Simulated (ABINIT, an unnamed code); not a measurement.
# W (Tungsten): phonons and their coupling to the electrons, part 2 of 2

Aim: phonons of metallic W (Tungsten) and how strongly they couple to the electrons.

ABINIT 10.8.3; DFT PBE, scalar-relativistic, plane waves, PseudoDojo norm-conserving pseudopotentials.

So far, electron-phonon coupling constant: step 10 (electron-phonon sums) 0.226; step 11 (integration Gaussian, broadening 0.005 Ha) 0.380. Also logarithmic mean frequency weighted by the coupling (K): step 10 216; step 11 213. The relaxed cell has a = 3.184 Å (conventional setting).

### Step 12. Electron-phonon sums

The same sum with Gaussians of 0.27 eV shows how far λ hangs on the way of summing.

Contents of eph.abi:

```
# electron-phonon driver
optdriver 7
eph_task 1
getwfk_filepath "nscfo_WFK"
getddb_filepath "all_DDB"
getdvdb_filepath "all_DVDB"
ddb_ngqpt 4 4 4
eph_intmeth 1
eph_fsmear 0.01
eph_fsewin 0.15
symdynmat 0
dipdip 0
dipquad 0
quadquad 0
ph_ngqpt 12 12 12
ph_nqshift 1
ph_qshift 0.0 0.0 0.0
ph_intmeth 1
ph_smear 3.0 meV
ph_ndivsm 8
ph_nqpath 6
ph_qpath 
    0.0 0.0 0.0
    0.5 -0.5 0.5
    0.0 0.0 0.5
    0.0 0.0 0.0
    0.25 0.25 0.25
    0.5 -0.5 0.5
prtphdos 0

# basis, mesh and filling
ecut 31.0
ngkpt 32 32 32
nshiftk 1
shiftk 0.0 0.0 0.0
istwfk *1
occopt 7
tsmear 0.01
nband 13
nstep 100
diemac 1000000.0
prtebands 0
prtgsr 0

# cell and atoms
acell 3*1.0 Angstrom
rprim 
    -1.59179952 1.59179952 1.59179952
    1.59179952 -1.59179952 1.59179952
    1.59179952 1.59179952 -1.59179952
ntypat 1
znucl 74
natom 1
typat 1
xred 
    0.0 0.0 0.0
pp_dirpath "./pseudo"
pseudos "W.upf"
```

Run with:

```bash
OMP_NUM_THREADS=1 mpirun -n 16 abinit eph.abi > eph.log
```

Read from the output:

* electron-phonon coupling constant: 0.3834
* logarithmic mean frequency weighted by the coupling: 213.8 K

Couplings of single modes at the solved wavevectors; frequencies and widths converted from Hartree. Mode couplings:

```
  q (fractions)  mode  frequency (cm⁻¹)  lambda  linewidth (GHz)
       0.25 0 0     1              98.1  0.1247             5.71
       0.25 0 0     2              98.6  0.0532             2.46
       0.25 0 0     3             159.9  0.0953             11.6
        0.5 0 0     1             129.8  0.6933             55.6
        0.5 0 0     2             145.4  0.0469             4.72
        0.5 0 0     3             216.4  0.0976            21.75
    0.25 0.25 0     1             145.7  0.1105            11.16
    0.25 0.25 0     2             163.9  0.0595              7.6
    0.25 0.25 0     3             193.7  0.0654            11.67
 0.25 0.25 0.25     1             176.3  0.0739            10.93
 0.25 0.25 0.25     2             176.3  0.0739            10.93
 0.25 0.25 0.25     3             176.3  0.0739            10.93
-0.25 0.25 0.25     1               131   0.195            15.93
-0.25 0.25 0.25     2               131   0.195            15.93
-0.25 0.25 0.25     3             195.3  0.1371            24.87
   0.5 0.5 0.25     1             151.4  0.3373            36.77
   0.5 0.5 0.25     2               177  0.1286            19.16
   0.5 0.5 0.25     3             199.8  0.0457             8.67
    0.5 0.5 0.5     1             174.6  0.2788            40.43
    0.5 0.5 0.5     2             174.6  0.2788            40.43
    0.5 0.5 0.5     3             174.6  0.2788            40.43
```

ω_log is not in the output file: it is worked out here from the mode couplings with the weights of the stars. The run also writes an interpolated α²F; it is smeared by 3 meV, which distorts soft spectra, and is not used here.

λ sums to 0.38 on the q mesh, where the acoustic modes at Γ count as zero, against 0.23 by tetrahedra; the strongest single coupling, 0.69, is that of mode 1 at q = (0.5 0 0).

### Step 13. The ways of summing compared

On a dense enough mesh, tetrahedra and narrow Gaussians give the same coupling.

λ by way of summing:

```
Fermi-surface sums  lambda (q mesh)  ω_log (K)
        tetrahedra            0.226      215.9
 Gaussian 0.005 Ha           0.3801      212.8
  Gaussian 0.01 Ha           0.3834      213.8
```

An estimate of Tc was made after this but is left out, as negligible.

On the q mesh λ spans 0.23 to 0.38, the two Gaussian sums agreeing with each other and not with the tetrahedra, so it is not settled.

### Step 14. Cross-check with the unnamed code

A second program on the same cell, potentials, cutoff and meshes tests the implementation of the phonon response, not its convergence. Its couplings are summed in its own way.

This step: DFT PBE, scalar-relativistic, plane waves, PseudoDojo norm-conserving pseudopotentials (unnamed code).

Contents of input.yaml:

```yaml
crystal:
  lattice:
    - [-1.5917995198, 1.5917995198, 1.5917995198]
    - [1.5917995198, -1.5917995198, 1.5917995198]
    - [1.5917995198, 1.5917995198, -1.5917995198]
  atoms:
    - { symbol: W, position: [0.0, 0.0, 0.0] }
kpoints:
  mp_grid: { grid: [16, 16, 16] }
hamiltonian:
  xc: pbe
  pseudopotentials: { kind: nc, accuracy: standard }
scf:
  occupations: { method: gaussian, width: 0.27211 }
output:
  eigenvalues: true
basis:
  ecutwfc: 843.553
phonons:
  method: dfpt
  qmesh: [4, 4, 4]
  temperatures: { t_max: 1000, t_step: 50 }
  qpath:
    path:
      - [[0.0, 0.0, 0.0], [0.5, -0.5, 0.5], [0.0, 0.0, 0.5], [0.0, 0.0, 0.0], [0.25, 0.25, 0.25], [0.5, -0.5, 0.5]]
      - [[0.25, 0.25, 0.25], [0.0, 0.0, 0.5]]
    npoints: 10
  electrical_resistivity: { temperatures: [77, 300], mesh: [32, 32, 32] }
```

Run with:

```bash
dft run input.yaml --threads 16 --pin off --max-ram 32768MiB --backend cpu --events-out ev --progress --plain --runs-dir out
```

Run time: 91 s. Hardware: 16 threads; peak memory 4.2 GiB; 21 min of CPU time.

Numbers from this step:

- sum-rule residual before enforcement: 8.17e-5 eV/Å²
- mean frequency: 156.7 cm⁻¹
- Debye temperature (second moment): 298 K
- logarithmic mean frequency: 152 cm⁻¹
- electron-phonon coupling constant: 0.2904
- logarithmic mean frequency weighted by the coupling: 216.2 K
- lowest mode on the q mesh (acoustic ones at the zone centre apart): 98.08 cm⁻¹
- vibrational entropy at 300 K: 33.43 J/(mol atoms K)

The alpha^2 F has structure finer than the step of the table below, so its rows give means over 1 meV, whole bins alone (the curve runs from 0.052 to 26.7 meV). Peaks (meV: height): 20.1: 0.359, 25.4: 0.439.

Alpha^2 F against phonon energy; means over each step:

```
phonon energy (meV)  alpha^2 F
                  1     2.5e-5
                  2     3.9e-4
                  3     9.1e-4
                  4    0.00159
                  5    0.00243
                  6    0.00339
                  7    0.00431
                  8    0.00544
                  9    0.00700
                 10    0.00915
                 11     0.0123
                 12     0.0180
                 13     0.0273
                 14     0.0426
                 15     0.0674
                 16      0.142
                 17      0.273
                 18      0.324
                 19      0.337
                 20      0.345
                 21      0.247
                 22      0.162
                 23      0.135
                 24      0.219
                 25      0.309
                 26     0.0878
```

### Step 15. The two compared: ABINIT PseudoDojo and the unnamed code, PseudoDojo

Worked out from the results:

```yaml
root_mean_square_difference: 0.02 cm⁻¹
largest_difference: 0.03 cm⁻¹
root_mean_square_difference_on_the_path: 0 cm⁻¹
largest_difference_on_the_path: 0.1 cm⁻¹
```

The two runs side by side. Further quantities:

```
 quantity  ABINIT PseudoDojo  unnamed, PseudoDojo
        λ              0.226                0.29
ω_log (K)              215.9               216.2
```

The interpolated bands of the two lie on top of each other.

At the solved wavevectors the largest difference (acoustic modes at Γ apart) is 0.01 % of the highest mode; λ differs by 22 %.

### Step 16. Results

- space group after relaxation: Im-3m
- volume per atom: 16.1 Å³
- q mesh: 4×4×4
- lowest mode on the q mesh (acoustic ones at the zone centre apart): 98.1 cm⁻¹
- zero-point energy per atom: 29.1 meV
- heat capacity at 300 K: 23.8 J/(mol atoms K)
- vibrational entropy at 300 K: 33.4 J/(mol atoms K)
- electron-phonon coupling constant: 0.226
- logarithmic mean frequency weighted by the coupling: 215.9 K
- density of states at the Fermi level: 0.407 states/eV/cell
- imaginary modes on the q mesh: none
- largest difference from the unnamed code, PseudoDojo: 0.03 cm⁻¹

These meshes don't fix the electron-phonon coupling of W (Tungsten): λ on the q mesh runs from 0.23 to 0.38 with the way of summing, weak coupling throughout. W (Tungsten) is dynamically stable on the 4×4×4 mesh; its spectrum reaches 216 cm⁻¹. λ is 0.23 by tetrahedra on the dense mesh and 0.29 by the unnamed code's sums without a broadening; neither is converged in the meshes. ABINIT PseudoDojo and the unnamed code, PseudoDojo agree to 0.03 cm⁻¹ (0.01 % of the highest mode compared) on all solved modes but the acoustic ones at Γ. These are harmonic frequencies at zero temperature: anharmonic shifts and linewidths and thermal expansion are left out. Spin-orbit coupling is left out, which can matter for the heavy elements here. In a metal the frequencies hang on the k mesh and the smearing, most of all near Kohn anomalies. The unnamed code warns that the cutoff lies 16 % under the one recommended for these files; agreement at one cutoff is not convergence.

[Host names and launcher messages were left out of these logs when they were recorded.]

[Logs are printed without paths, hosts, clocks, repeated set-up lines and the standing remarks that a program may print on its own settings, such as how far it seeks lower states.]

[Hosts, paths, dates, database ids (printed as entryN), source tags and the programs' standing remarks are cut or masked in the printed files.]
